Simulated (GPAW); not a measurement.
**Energy-loss spectra of PbS (Galena) at finite momentum**

What would EELS show for PbS (Galena) at finite q? The cell comes from an older database entry, whose edges can differ from later determinations, mostly by under a per cent.

Calculated with GPAW 26.7.0; DFT, LDA, plane-wave PAW (GPAW data sets), scalar-relativistic, RPA, finite momentum transfer.

The database entry behind the starting cell differs from later determinations by our own check (about 0.1 % short), so it need not match the best structure at ambient conditions.

## Step 1: Starting point

It takes space group Fm-3m (No. 225, cubic). The conventional cell has a = 5.931 Å, b = 5.931 Å, c = 5.931 Å, α = 90.00°, β = 90.00°, γ = 90.00°. Nearest to Pb lie 6 S at 2.97 Å. S has 6 Pb at 2.97 Å nearest. Farther neighbours and most contacts between anions are not listed.

Coordinates:

```xyz
2
Lattice="0.0000 2.9657 2.9657 2.9657 0.0000 2.9657 2.9657 2.9657 0.0000" Properties=species:S:1:pos:R:3 pbc="T T T"
Pb    0.0000    0.0000    0.0000
S     2.9657    2.9657    2.9657
```

## Step 2: Bands for the response

At the fixed density, many empty bands are solved on the mesh of the response, since the spectrum sums over them.

This step: DFT, LDA, plane-wave PAW (GPAW data sets), scalar-relativistic, bands at fixed density (GPAW 26.7.0).

nscf.py

```python
from ase.dft.bandgap import bandgap
from gpaw import GPAW, FermiDirac

calc = GPAW('gs.gpw').fixed_density(kpts={'size': (10, 10, 10), 'gamma': True}, nbands=55, convergence={'bands': 49},
                                    occupations=FermiDirac(0.001), txt='nscf.txt')
print('gap (eV)', bandgap(calc, output=None)[0])
print('direct gap (eV)', bandgap(calc, direct=True, output=None)[0])
print('top band over the Fermi level (eV)', min(calc.get_eigenvalues(kpt=k)[48] for k in range(len(calc.get_ibz_k_points()))) - calc.get_fermi_level())
calc.write('full.gpw', mode='all')
```

The run is started by

```sh
> OMP_NUM_THREADS=1 python nscf.py
```

Numbers of over 12 decimals in the logs are rounded to 6 here.

Log:

```text
Diagonalizing LCAO Hamiltonian
Converting LCAO to pw mode
convergence criteria:
- Maximum integral of absolute [eigenst]ate change: 4e-08 eV^2 / valence electron
maximum number of iterations: 150

SCF iterations
|iter     |      energy | eigst |  dens |
|iter:   1||             | +3.87 |       |
|iter:   2||             | +2.59 |       |
|iter:   3||             | +1.58 |       |
[...]
|iter:  12||             | -6.44 |       |
|iter:  13||             | -7.06 |       |
|iter:  14||             | -7.51c|       |
SCF steps: 14
  __  _  _
 | _ |_)|_||  |
 |__||  | ||/\| - 26.7.0

Versions:
  Python: 3.12.14
  ASE:    3.29.0
  Numpy:  2.5.5
  Scipy:  1.18.1
  Libxc:  7.0.0

Input parameters:
  mode=PW(ecut=500.0),
  convergence={'bands': 49},
  gpts=array([24, 24, 24]),
  kpts=MonkhorstPack(size=(10, 10, 10), gamma=True),
  maxiter=150,
  nbands=55,
  occupations=Occupations(name='fermi-dirac', width=0.001, fixmagmom=False),
  parallel={},
  xc=XC(name='LDA')

--- standard output ---
gap (eV) 0.187017
direct gap (eV) 0.187017
top band over the Fermi level (eV) 37.214072
```

Wall time 2.7 min (1 thread of Arm Neoverse N1, shared host); peak memory 0.22 GiB.

Read-outs, printed or worked out from the files:

| Quantity | Value |
| --- | --- |
| gap on the k-mesh | 0.1870 eV |
| direct gap on the mesh | 0.1870 eV |

## Step 3: Loss at finite momentum

The inverse dielectric function at finite momentum is what electrons and inelastic X-rays measure.

This step: DFT, LDA, plane-wave PAW (GPAW data sets), scalar-relativistic, RPA, finite momentum transfer (GPAW 26.7.0).

eels.py

```python
import numpy as np
from gpaw.response.df import DielectricFunction

df = DielectricFunction('full.gpw', frequencies={'type': 'nonlinear', 'domega0': 0.03, 'omega2': 8},
                        ecut=50,
                        eta=0.15,
                        nbands=49,
                        txt='df.txt')
for i, q_c in enumerate([[0.1000000000, 0.0000000000, 0.0000000000], [0.2000000000, 0.0000000000, 0.0000000000], [0.3000000000, 0.0000000000, 0.0000000000], [0.4000000000, 0.0000000000, 0.0000000000]]):
    df.get_eels_spectrum(xc='RPA', q_c=np.array(q_c), filename=f'eels_{i}.csv')
```

The run is started by

```sh
> OMP_NUM_THREADS=1 python eels.py
```

Log:

```text
Using integrator: PointIntegrator
NonLinearFrequencyDescriptor(from 0.000 to 58.991 eV, 486 points)
Nonperiodic BCs:  [False False False]
Using integrator: PointIntegrator
NonLinearFrequencyDescriptor(from 0.000 to 58.991 eV, 486 points)
Nonperiodic BCs:  [False False False]

Calculating chi0 body with:
    Ground state adapter containing:
    Number of spins: 1
    Number of kpoints: 1000
    Number of irreducible kpoints: 47
    Number of completely occupied states: 10
    Number of partially occupied states: 10

    Linear response parametrization:
    q_c: [0.1, 0.0, 0.0]
    Number of frequency points: 486
    Planewave cutoff: 50.0
    Number of bands: 49
    Number of planewaves: 52
    Broadening (eta): 0.15

Integrating chi0 body.

Symmetries of q_c:
    Direct symmetries (Uq -> q): 6
    Indirect symmetries (TUq -> q): 0
In total 6 allowed symmetries.

220 groups of equivalent kpoints. 78.0% reduction.

Integral kind: spectral function
```

It took 2.9 min on 1 thread; peak memory 0.29 GiB.

Read-outs, printed or worked out from the files:

- centre of weight of the strongest loss peak in the window: 15.16 eV

The loss function −Im 1/ε(q,E) has structure finer than the step of the table below, so its rows give means over 2 eV, whole bins alone (the curve runs from 0 to 36 eV). Peaks (eV: height): q = 0.18 Å⁻¹ 14.9: 2.27, 21.6: 1.44; q = 0.37 Å⁻¹ 8.8: 0.835, 15.1: 1.72, 21.6: 1.53; q = 0.55 Å⁻¹ 8.8: 0.940, 15.4: 1.37, 19.7: 1.10, 21.8: 1.56; q = 0.73 Å⁻¹ 9.3: 0.758, 21.8: 1.48.

The momentum lies along (-0.58, 0.58, 0.58); sum at mesh points, not converged in k. Loss function −Im 1/ε(q,E) against energy loss; means over each step:

| energy loss (eV) | q = 0.18 Å⁻¹ | q = 0.37 Å⁻¹ | q = 0.55 Å⁻¹ | q = 0.73 Å⁻¹ |
| --- | --- | --- | --- | --- |
| 2 | 0.0206 | 0.0173 | 0.0137 | 0.00968 |
| 4 | 0.0643 | 0.0462 | 0.0388 | 0.0369 |
| 6 | 0.198 | 0.150 | 0.104 | 0.0891 |
| 8 | 0.432 | 0.454 | 0.432 | 0.374 |
| 10 | 0.562 | 0.604 | 0.647 | 0.614 |
| 12 | 0.770 | 0.689 | 0.574 | 0.486 |
| 14 | 1.43 | 1.19 | 0.967 | 0.785 |
| 16 | 1.60 | 1.52 | 1.27 | 0.947 |
| 18 | 0.716 | 0.809 | 0.911 | 0.909 |
| 20 | 0.951 | 0.951 | 0.993 | 1.04 |
| 22 | 1.12 | 1.20 | 1.30 | 1.37 |
| 24 | 0.567 | 0.652 | 0.777 | 0.931 |
| 26 | 0.505 | 0.509 | 0.532 | 0.576 |
| 28 | 0.524 | 0.492 | 0.460 | 0.460 |
| 30 | 0.278 | 0.267 | 0.257 | 0.257 |
| 32 | 0.255 | 0.253 | 0.252 | 0.252 |
| 34 | 0.212 | 0.214 | 0.219 | 0.221 |

## Step 4: Results

```json
{
 "centre of weight of the strongest loss peak in the window (loss at finite momentum, q = 0.18 per Å)": "15.2 eV"
}
```

In words: At q = 0.18 Å⁻¹ the loss function has distinct maxima near 8.7 eV, 14.9 eV, 19.7 eV and 21.7 eV. Heights and fine structure depend on the k-mesh and the broadening typed. Spin-orbit coupling is left out although heavy atoms are present. The window ends at 36 eV, and stronger loss can lie above it. Excitons are missing, and the LDA gap sets the onset of loss too low as a rule.

[Machine, clock and banner lines and Python warnings are left out of the logs.]

[Logs are printed without paths, hosts, clocks, repeated set-up lines and the standing remarks that a program may print on its own settings, such as how far it seeks lower states.]

[Hosts, paths, dates, database ids (printed as entryN), source tags and the programs' standing remarks are cut or masked in the printed files.]
